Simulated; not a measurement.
# Li_i (6-fold void) in BaLiF3 (Pm-3m), charge 0

Aim: the structure, spin and electronic states of Li_i (6-fold void) in BaLiF3 (Pm-3m) with charge 0. The model is a cell of 80 host atoms with 1 Li put in.

Calculated with an electronic-structure code; plane-wave PAW DFT, PBEsol; relaxation and single points of a defect supercell.

### 1. Starting point

The cell holds 81 atoms: 16 Ba, 17 Li and 48 F. Its edges and angles: a = 11.197 Å, b = 11.197 Å, c = 11.197 Å, α = 60.0°, β = 60.0°, γ = 60.0°. It derives from BaLiF3 (space group Pm-3m). Nearest the centre at fractional (0.625, 0.375, 0.625): Li81 at 0.00 Å, F55 at 1.98 Å, F76 at 1.98 Å, F58 at 1.98 Å, Ba71 at 1.98 Å, F77 at 1.98 Å, Ba52 at 1.98 Å, Li14 at 2.80 Å.

Structure file:

```xyz
81
Lattice="0.0000 7.9172 7.9172 7.9172 0.0000 7.9172 7.9172 7.9172 0.0000" Properties=species:S:1:pos:R:3 pbc="T T T"
Ba    0.0000    0.0000    0.0000
Ba    3.9586    3.9586    3.9586
Li    1.9793    1.9793    1.9793
Li    5.9379    5.9379    5.9379
F     3.9586    1.9793    1.9793
F     0.0000    1.9793    1.9793
F     1.9793    1.9793    0.0000
F     1.9793    1.9793    3.9586
F     1.9793    0.0000    1.9793
F     1.9793    3.9586    1.9793
Ba    3.9586    3.9586    0.0000
Ba    7.9172    7.9172    3.9586
Li    5.9379    5.9379    1.9793
Li    9.8965    9.8965    5.9379
F     7.9172    5.9379    1.9793
F     3.9586    5.9379    1.9793
F     5.9379    5.9379    0.0000
F     5.9379    5.9379    3.9586
F     5.9379    3.9586    1.9793
F     5.9379    7.9172    1.9793
Ba    3.9586    0.0000    3.9586
Ba    7.9172    3.9586    7.9172
Li    5.9379    1.9793    5.9379
Li    9.8965    5.9379    9.8965
F     7.9172    1.9793    5.9379
F     3.9586    1.9793    5.9379
F     5.9379    1.9793    3.9586
F     5.9379    1.9793    7.9172
F     5.9379    0.0000    5.9379
F     5.9379    3.9586    5.9379
Ba    7.9172    3.9586    3.9586
Ba   11.8758    7.9172    7.9172
Li    9.8965    5.9379    5.9379
Li   13.8551    9.8965    9.8965
F    11.8758    5.9379    5.9379
F     7.9172    5.9379    5.9379
F     9.8965    5.9379    3.9586
F     9.8965    5.9379    7.9172
F     9.8965    3.9586    5.9379
F     9.8965    7.9172    5.9379
Ba    0.0000    3.9586    3.9586
Ba    3.9586    7.9172    7.9172
Li    1.9793    5.9379    5.9379
Li    5.9379    9.8965    9.8965
F     3.9586    5.9379    5.9379
F     0.0000    5.9379    5.9379
F     1.9793    5.9379    3.9586
F     1.9793    5.9379    7.9172
F     1.9793    3.9586    5.9379
F     1.9793    7.9172    5.9379
Ba    3.9586    7.9172    3.9586
Ba    7.9172   11.8758    7.9172
Li    5.9379    9.8965    5.9379
Li    9.8965   13.8551    9.8965
F     7.9172    9.8965    5.9379
F     3.9586    9.8965    5.9379
F     5.9379    9.8965    3.9586
F     5.9379    9.8965    7.9172
F     5.9379    7.9172    5.9379
F     5.9379   11.8758    5.9379
Ba    3.9586    3.9586    7.9172
Ba    7.9172    7.9172   11.8758
Li    5.9379    5.9379    9.8965
Li    9.8965    9.8965   13.8551
F     7.9172    5.9379    9.8965
F     3.9586    5.9379    9.8965
F     5.9379    5.9379    7.9172
F     5.9379    5.9379   11.8758
F     5.9379    3.9586    9.8965
F     5.9379    7.9172    9.8965
Ba    7.9172    7.9172    7.9172
Ba   11.8758   11.8758   11.8758
Li    9.8965    9.8965    9.8965
Li   13.8551   13.8551   13.8551
F    11.8758    9.8965    9.8965
F     7.9172    9.8965    9.8965
F     9.8965    9.8965    7.9172
F     9.8965    9.8965   11.8758
F     9.8965    7.9172    9.8965
F     9.8965   11.8758    9.8965
Li    7.9172    9.8965    7.9172
```

Screening for the image-charge correction: ε∞ = 2.69, ε0 = 15.66, from a response run on this crystal (DFPT, PBEsol) at that run's own cell.

The cell's shortest repeat is 11.2 Å.

The run is spin-polarised, with the moment locked to 1 μB.

### 2. Geometry, PBEsol

Each atom starts 0.05 Å or so off its site in a random direction: a symmetric start keeps its symmetry, and would miss off-centre moves and Jahn–Teller distortions. Forces are taken at one point at (¼, ¼, ¼). The electron count is odd, so at least one spin is unpaired; this run locks the moment at 1 μB.

File q0_M1.relax/input.yaml:

```yaml
crystal:
  lattice:
    - [0.0, 3.95861044, 3.95861044]
    - [3.95861044, 0.0, 3.95861044]
    - [3.95861044, 3.95861044, 0.0]
  atoms:
    - { symbol: Ba, position: [0.0, 0.0, 0.0] }
    - { symbol: Ba, position: [0.5, 0.5, 0.5] }
    - { symbol: Li, position: [0.25, 0.25, 0.25] }
    - { symbol: Li, position: [0.75, 0.75, 0.75] }
    - { symbol: F, position: [0.0, 0.5, 0.5] }
    - { symbol: F, position: [0.5, 0.0, 0.0] }
    - { symbol: F, position: [0.0, 0.0, 0.5] }
    - { symbol: F, position: [0.5, 0.5, 0.0] }
    - { symbol: F, position: [0.0, 0.5, 0.0] }
    - { symbol: F, position: [0.5, 0.0, 0.5] }
  supercell: [2, 2, 2]
  defects: [{ interstitial: { symbol: Li, position: [0.625, 0.375, 0.625] } }]
basis:
  ecutwfc: 420
  xc_grid: 2
hamiltonian:
  xc: pbesol
kpoints:
  mp_grid: { grid: [1, 1, 1], shift: [0.25, 0.25, 0.25] }
magnetization:
  spin_polarized: true
  initial_magnetization: 1
  spin_locking: { lock_magnetization: hard }
scf:
  occupations: { method: fixed }
  max_iter: 100
output:
  forces: true
  charged_corrections: { epsilon: 2.69, static_epsilon: 15.66 }
relax:
  f_tol: 0.02
  max_steps: 80
  random_displacement: { amplitude: 0.05, seed: 6848 }
checkpoint:
  write: "../q0_M1.relax.run"
  compress: false
  write_wavefunctions: true
  write_every: 100000
```

On the command line:

```sh
$ dft run input.yaml --threads 4 --pin off --max-ram 7536MiB --backend cpu --events-out ev --progress --plain --runs-dir out
```

Numbers of over 12 decimals in the logs are rounded to 6 here.

Output:

```text
[... repeated set-up lines and file paths are left out, and long positions are rounded to six places ...]
Engine: dft, x86_64-unknown-linux-gnu
Pseudopotentials: kind: paw
Pseudopotential: Ba, paw, valence charge 10, recommended cutoff 420 eV (normal), Ba.paw
Pseudopotential: Li, paw, valence charge 3, recommended cutoff 420 eV (normal), Li.paw
Pseudopotential: F, paw, valence charge 7, recommended cutoff 420 eV (normal), F.paw
Functional definition: PBEsol
  exchange = pbesol_x
  correlation = pbesol_c
Crystal: 81 atoms, lattice volume = 992.541 Å³
Basis set: ecut = 420 eV, 19579 PW (Γ), exchange–correlation on 150×150×150 points (8 copies of the dense FFT grid, shifted against one another)
Bands: 355, of which v1, the nominal top of the filled ones, is band 274 counted from 1 (273 counted from 0)
Symmetry: 1 space group operations
k-points: 1
Non-local potential: Ba, projectors of the file, l = 0: 3, l = 1: 2, l = 2: 2, l = 3: 2
Non-local potential: Li, projectors of the file, l = 0: 3, l = 1: 2, l = 2: 1
Non-local potential: F, projectors of the file, l = 0: 2, l = 1: 2, l = 2: 1
PAW form: soft (Blöchl's): semilocal exchange-correlation on the pseudo side does not see the compensation charge
PAW frozen core: Ba, regenerated for the run's functional, and the local potential with it (the file was generated under x = pbe(κ = 0.804, μ = 0.219515), c = pbe(β = 0.066725))
PAW frozen core: F, regenerated for the run's functional, and the local potential with it (the file was generated under x = pbe(κ = 0.804, μ = 0.219515), c = pbe(β = 0.066725))
PAW one-centre angular grid: Ba, 194 points (default); XC on 64 Gauss nodes
PAW one-centre angular grid: Li, 110 points (default); XC on 64 Gauss nodes
PAW one-centre angular grid: F, 110 points (default); XC on 64 Gauss nodes
Initial density: superposition of atomic densities (chi_scale 0.1, normalization cell, long waves kept (reshape's long-wave potential 0.13 eV rms))
Starting moments: Σ|m| = 1 μB on 81 of 81 sites
Initial wavefunctions: pseudopotential atomic-orbital guess
Functional: x = pbesol(κ = 0.804, μ = 0.123457), c = pbesol(β = 0.046)
SCF iter   1: F=—  HF=-135867.639727 eV  |F-HF|=—  |Δ(HF+E_count)|=         —  Δρ=7.32e-2 (↑7.32e-2 ↓7.13e-2)  dr2=1.97e2  dr2_m=1.10e-1  M=1.000 μB ∫|m|=1.045 μB  β_m=0.30  ethr=3.10e-3  ⟨swp⟩=8.0  Hψ=2638  notcnv=0  defer=156
preconditioner: auto → Resta (q_TF=auto, 2.470 Å⁻¹)  ε∞=4.2  [insulator: Δε(μ)=0.532 eV  Ē_g=14.370 eV  n_scr=258 (ndim 8)  ℏωp=25.8 eV  f_vac=0.000  ε∞_Penn≈4.2]
spin=Collinear: Resta preconditioning applied to the charge; magnetization (m = ρ↑ − ρ↓) channel mixes plain (no charge-response kernel on spin).
SCF iter   2: F=—  HF=-135824.287017 eV  |F-HF|=—  |Δ(HF+E_count)|=    4.34e1  Δρ=2.25e-2 (↑2.25e-2 ↓2.20e-2)  dr2=3.07e1  dr2_m=1.40e-2  M=1.000 μB ∫|m|=1.017 μB  β_m=0.37  ethr=3.10e-3  ⟨swp⟩=5.5  Hψ=1254  notcnv=0  defer=154
SCF iter   3: F=—  HF=-135817.061130 eV  |F-HF|=—  |Δ(HF+E_count)|=    7.23e0  Δρ=1.09e-2 (↑1.05e-2 ↓1.09e-2)  dr2=7.08e0  dr2_m=1.04e-2  M=1.000 μB ∫|m|=1.025 μB  β_m=0.68  ethr=3.10e-3  ⟨swp⟩=3.5  Hψ=1062  notcnv=0  defer=157
SCF iter   4: F=—  HF=-135814.655157 eV  |F-HF|=—  |Δ(HF+E_count)|=    2.41e0  Δρ=2.82e-3 (↑2.82e-3 ↓2.63e-3)  dr2=1.93e-1  dr2_m=2.82e-3  M=1.000 μB ∫|m|=1.145 μB  β_m=0.70  ethr=1.29e-3  ⟨swp⟩=4.5  Hψ=1183  notcnv=0  defer=159
SCF iter   5: F=—  HF=-135814.654706 eV  |F-HF|=—  |Δ(HF+E_count)|=   4.52e-4  Δρ=1.36e-3 (↑1.36e-3 ↓1.28e-3)  dr2=4.83e-2  dr2_m=5.41e-4  M=1.000 μB ∫|m|=1.130 μB  β_m=0.77  ethr=3.53e-5  ⟨swp⟩=4.5  Hψ=1261  notcnv=0  defer=159
SCF iter   6: F=—  HF=-135814.658309 eV  |F-HF|=—  |Δ(HF+E_count)|=   3.60e-3  Δρ=7.17e-4 (↑7.17e-4 ↓7.08e-4)  dr2=1.24e-2  dr2_m=4.65e-5  M=1.000 μB ∫|m|=1.122 μB  β_m=0.70  ethr=8.84e-6  ⟨swp⟩=5.5  Hψ=1087  notcnv=0  defer=159
SCF iter   7: F=—  HF=-135814.656389 eV  |F-HF|=—  |Δ(HF+E_count)|=   1.92e-3  Δρ=1.09e-4 (↑1.09e-4 ↓9.31e-5)  dr2=4.19e-4  dr2_m=8.90e-6  M=1.000 μB ∫|m|=1.122 μB  β_m=0.85  ethr=2.27e-6  ⟨swp⟩=3.0  Hψ=1045  notcnv=0  defer=159
SCF iter   8: F=—  HF=-135814.657663 eV  |F-HF|=—  |Δ(HF+E_count)|=   1.27e-3  Δρ=4.05e-5 (↑4.05e-5 ↓3.95e-5)  dr2=4.70e-5  dr2_m=9.08e-8  M=1.000 μB ∫|m|=1.122 μB  β_m=0.82  ethr=7.65e-8  ⟨swp⟩=3.0  Hψ=1254  notcnv=0  defer=159
SCF iter   9: F=—  HF=-135814.657658 eV  |F-HF|=—  |Δ(HF+E_count)|=   5.84e-6  Δρ=2.34e-5 (↑2.28e-5 ↓2.34e-5)  dr2=1.42e-5  dr2_m=3.39e-8  M=1.000 μB ∫|m|=1.121 μB  β_m=0.76  ethr=1.83e-9  ⟨swp⟩=5.0  Hψ=2215  notcnv=0
SCF iter  10: F=-135814.657655 eV  HF=-135814.657655 eV  |F-HF|=4.90e-7  |Δ(HF+E_count)|=   2.25e-6  Δρ=6.05e-6 (↑5.87e-6 ↓6.05e-6)  dr2=1.22e-6  dr2_m=8.15e-9  M=1.000 μB ∫|m|=1.121 μB  ethr=1.83e-9  ⟨swp⟩=4.0  Hψ=1814  notcnv=0
SCF 1 converged in 10 iterations: F = -135814.657655 eV  dr2 = 1.22e-6
  greatest PAW one-centre occupation: 1.001 electrons in one spin orbital (limit 2), on the Li atom at site 80 (counted from 0), in its partial waves of l = 0
relax step   1: F+E_penalty+E_count = -135814.65765476 eV  Δ(F+E_penalty+E_count) = +0.000e0 eV  max|allowed force component| = 6.976e0 eV/Å  Δτ_max = 0.0000 Å  (10 SCF iters, dr2 threshold 1.00e-5 eV, accepted)
[... the SCF cycles and remarks between the steps are left out from here to the last step ...]
relax step   2: F+E_penalty+E_count = -135816.91284748 eV  Δ(F+E_penalty+E_count) = -2.255e0 eV  max|allowed force component| = 3.074e0 eV/Å  Δτ_max = 0.1950 Å  (9 SCF iters, dr2 threshold 1.00e-4 eV, accepted)
relax step   3: F+E_penalty+E_count = -135817.79552020 eV  Δ(F+E_penalty+E_count) = -8.827e-1 eV  max|allowed force component| = 4.347e-1 eV/Å  Δτ_max = 0.1949 Å  (6 SCF iters, dr2 threshold 1.00e-4 eV, accepted)
relax step   4: F+E_penalty+E_count = -135818.12160276 eV  Δ(F+E_penalty+E_count) = -3.261e-1 eV  max|allowed force component| = 2.390e-1 eV/Å  Δτ_max = 0.1400 Å  (7 SCF iters, dr2 threshold 1.18e-5 eV, accepted)
relax step   5: F+E_penalty+E_count = -135818.14146933 eV  Δ(F+E_penalty+E_count) = -1.987e-2 eV  max|allowed force component| = 5.298e-2 eV/Å  Δτ_max = 0.0398 Å  (6 SCF iters, dr2 threshold 3.57e-6 eV, accepted)
SCF iter   1: F=—  HF=-135818.141656 eV  |F-HF|=—  |Δ(HF+E_count)|=         —  Δρ=1.90e-4 (↑1.90e-4 ↓1.82e-4)  dr2=1.38e-3  dr2_m=4.06e-6  M=1.000 μB ∫|m|=1.101 μB  β_m=0.30  ethr=3.74e-6  ⟨swp⟩=5.0  Hψ=1381  notcnv=0  defer=159
SCF iter   2: F=—  HF=-135818.141461 eV  |F-HF|=—  |Δ(HF+E_count)|=   1.95e-4  Δρ=1.33e-4 (↑1.33e-4 ↓1.27e-4)  dr2=6.95e-4  dr2_m=1.96e-6  M=1.000 μB ∫|m|=1.101 μB  β_m=0.65  ethr=2.52e-7  ⟨swp⟩=1.0  Hψ=732  notcnv=0  defer=159
SCF iter   3: F=—  HF=-135818.141269 eV  |F-HF|=—  |Δ(HF+E_count)|=   1.92e-4  Δρ=1.82e-5 (↑1.82e-5 ↓1.78e-5)  dr2=1.16e-5  dr2_m=3.69e-8  M=1.000 μB ∫|m|=1.101 μB  β_m=0.69  ethr=1.27e-7  ⟨swp⟩=2.0  Hψ=931  notcnv=0  defer=149
SCF iter   4: F=—  HF=-135818.142470 eV  |F-HF|=—  |Δ(HF+E_count)|=   1.20e-3  Δρ=9.54e-6 (↑9.45e-6 ↓9.54e-6)  dr2=2.84e-6  dr2_m=5.57e-9  M=1.000 μB ∫|m|=1.101 μB  β_m=0.70  ethr=2.11e-9  ⟨swp⟩=2.0  Hψ=1042  notcnv=0  defer=149
SCF iter   5: F=—  HF=-135818.142470 eV  |F-HF|=—  |Δ(HF+E_count)|=   1.71e-7  Δρ=2.24e-6 (↑2.24e-6 ↓2.20e-6)  dr2=1.76e-7  dr2_m=8.57e-10  M=1.000 μB ∫|m|=1.101 μB  β_m=0.76  ethr=5.20e-10  ⟨swp⟩=2.0  Hψ=1108  notcnv=0  defer=149
SCF iter   6: F=-135818.142470 eV  HF=-135818.142470 eV  |F-HF|=4.42e-9  |Δ(HF+E_count)|=   4.30e-8  Δρ=7.75e-7 (↑7.75e-7 ↓7.72e-7)  dr2=1.55e-8  dr2_m=2.26e-10  M=1.000 μB ∫|m|=1.101 μB  ethr=1.83e-11  ⟨swp⟩=3.5  Hψ=1813  notcnv=0
SCF 6 converged in 6 iterations: F = -135818.142470 eV  dr2 = 1.55e-8
relax step   6: F+E_penalty+E_count = -135818.14247027 eV  Δ(F+E_penalty+E_count) = -1.001e-3 eV  max|allowed force component| = 5.115e-3 eV/Å  Δτ_max = 0.0053 Å  (6 SCF iters, accepted)
NSCF: frozen V_eff on 1 k-points
the band table was solved once a step of the walk had ended and its energy, with any forces and stress, was formed, with the checks that follow a solve (3189 applications of the Hamiltonian). They found nothing against the state; [...]
SCF converged after 6 iterations
Stability checked in part: among states of this total moment the steps that led to this state did not find it unstable. No probe was made; neither looks for a lower state of another moment (fixed_total_moment; see scf.lower_state_search)
Magnetization: 1.0000 μB (274.0000 up, 273.0000 down)
Absolute magnetization: 1.1131 μB (∫|ρ↑−ρ↓|, with the PAW one-centre terms)
Spin contamination: 0.0007 ħ² per cell (⟨S²⟩ above its minimum at these occupations)
Per-site moments (μB) at R_I (Å): [(0.039613, 1.125546), (0.00949827, 1.129854), (-1.7900064555312161e-6, 0.800967), [... 78 left out ...]
Free energy (F): -135818.142470 eV
Harris-Foulkes:  -135818.142470 eV  (|F-HF|=4.42e-9)
Internal energy: -135818.142470 eV  (E = F + TS)
E sigma→0 (E₀):  -135818.142470 eV
Fermi energy:    11.733826 (↑ 11.733826, ↓ 5.078089) eV
--- Per-component energies (eV) ---
  E_band       = -2309.417380
  E_kinetic    = 13051.813148
  E_local      = -30245.936201  (includes V_loc(G=0)·N_el)
  E_nonlocal   = 3913.612881
  E_hartree    = 11136.703212
  E_xc         = -6684.979026
  E_vxc        = -7351.816925  (∫ρ·V_xc dr)
  E_paw        = -91877.035028  (= ΣΔE_a)
  E_vpaw       = -3950.600098  (= ΣTr[D̂ρ^β])
  E_aug_tail   = 0.098501  (compensation charges beyond the density's cutoff)
  E_ewald      = -35116.880133
  E_core_change = 4.460177  (= ΣΔE_core)
  E_smearing   = -0.000000  (= −TS)
  E_closure    = -0.000000  (closes the sum)
  Σ components = -135818.142470   (vs F -135818.142470, Δ=0.00e0)
--- Forces (eV/Å), atoms counted from 1 ---
  atom   1  Ba     0.00062317    -0.00192444     0.00139179
  atom   2  Ba     0.00094483    -0.00020563     0.00152417
  [... 11 atoms left out ...]
  atom  14  Li    -0.00029418    -0.00035829     0.00137388
  [... 29 atoms left out ...]
  atom  44  Li     0.00167023     0.00024692     0.00009563
  [... 7 atoms left out ...]
  atom  52  Ba     0.00095159    -0.00185455     0.00140476
  [... 2 atoms left out ...]
  atom  55  F     -0.00017436    -0.00034703     0.00174303
  [... 2 atoms left out ...]
  atom  58  F      0.00108866    -0.00100212     0.00050371
  [... 12 atoms left out ...]
  atom  71  Ba    -0.00440132    -0.00098986    -0.00511432
  [... 1 atom left out ...]
  atom  73  Li    -0.00040704     0.00029585    -0.00064501
  [... 2 atoms left out ...]
  atom  76  F     -0.00014180     0.00190726     0.00333530
  atom  77  F      0.00237201     0.00191745     0.00053309
  [... 3 atoms left out ...]
  atom  81  Li    -0.00180439     0.00034335    -0.00435719
  max |Σ_I F_I| component: 2.50e-5 eV/Å
--- Band table (eV) ---
  k-point 0 ↑: bands = ["-36.5714", "-34.9887", "-34.9879", "-34.9873", [... 347 left out ...] "16.5487", "16.5579", "16.5581", "16.5659"]
  k-point 0 ↓: bands = ["-36.5534", "-34.9887", "-34.9879", "-34.9873", [... 347 left out ...] "16.5832", "16.5950", "16.6070", "16.6230"]
--- Relaxed structure (6 steps of the walk, 6 accepted, 0 SCFs on fresh bases) ---
  F+E_penalty+E_count = -135818.14247027 eV   max|allowed force component| = 5.115e-3 eV/Å
  atoms:
    - { symbol: Ba, position: [0.009162, -0.008537, 0.009169] }
    - { symbol: Ba, position: [0.249549, 0.250551, 0.249519] }
    [... 11 atoms left out ...]
    - { symbol: Li, position: [0.377648, 0.375239, 0.872192] }
    [... 29 atoms left out ...]
    - { symbol: Li, position: [0.872227, 0.375251, 0.377577] }
    [... 7 atoms left out ...]
    - { symbol: Ba, position: [0.783416, 0.217638, 0.783399] }
    [... 2 atoms left out ...]
    - { symbol: F, position: [0.506255, 0.258557, 0.741597] }
    [... 2 atoms left out ...]
    - { symbol: F, position: [0.741569, 0.258625, 0.506113] }
    [... 12 atoms left out ...]
    - { symbol: Ba, position: [0.466478, 0.532946, 0.466470] }
    [... 1 atom left out ...]
    - { symbol: Li, position: [0.625112, 0.622363, 0.625071] }
    [... 2 atoms left out ...]
    - { symbol: F, position: [0.743556, 0.492013, 0.508167] }
    - { symbol: F, position: [0.508336, 0.491889, 0.743610] }
    [... 3 atoms left out ...]
    - { symbol: Li, position: [0.625011, 0.375298, 0.624855] }
```

The job ended after 100 s (4 threads of Intel Xeon 6975P-C (Granite Rapids), shared host; peak memory 3.9 GiB).

Step by step:

```csv
step,energy less that of the first step (eV),largest force component (eV/Å)
1,0.0000,6.9763
2,-2.2552,3.0738
3,-3.1379,0.4348
4,-3.4639,0.2390
5,-3.4838,0.0530
6,-3.4848,0.0051
```

The atoms that moved most (Å, from the sites as typed, ahead of the random displacement, the mean shift of all atoms taken out):

```csv
atom,dx,dy,dz,length
Ba52,0.007,0.530,0.007,0.530
Ba71,-0.006,-0.530,-0.006,0.530
Ba22,-0.004,-0.147,-0.003,0.147
Ba1,0.004,0.146,0.003,0.147
F15,0.001,0.130,0.045,0.138
F17,-0.037,0.132,0.002,0.138
F38,0.037,-0.132,-0.002,0.137
F65,-0.002,-0.132,0.037,0.137
```

The largest force component ends at 0.0051 eV/Å, within the tolerance of 0.02 eV/Å. The energy fell by 3.48 eV, counted from the randomly displaced start.

Neighbours of Li81 at the end:

```csv
atom,distance (Å)
F76,1.863
F77,1.863
F58,1.864
F55,1.865
Ba71,2.509
Ba52,2.509
Li73,2.768
Li44,2.768
Li53,2.769
Li14,2.769
```

(Part 1 of 2 ends here.)

[Logs are printed without paths, hosts, clocks, repeated set-up lines and the standing remarks that a program may print on its own settings, such as how far it seeks lower states.]

[Hosts, paths, dates, database ids (printed as entryN), source tags and the programs' standing remarks are cut or masked in the printed files.]

[A defect's name tells the site on which it was built; relaxed atoms can leave that site.]

[For some hosts the program warned that the k-mesh of the response run may be too coarse for force constants and the static dielectric constant; such warnings are not shown here.]
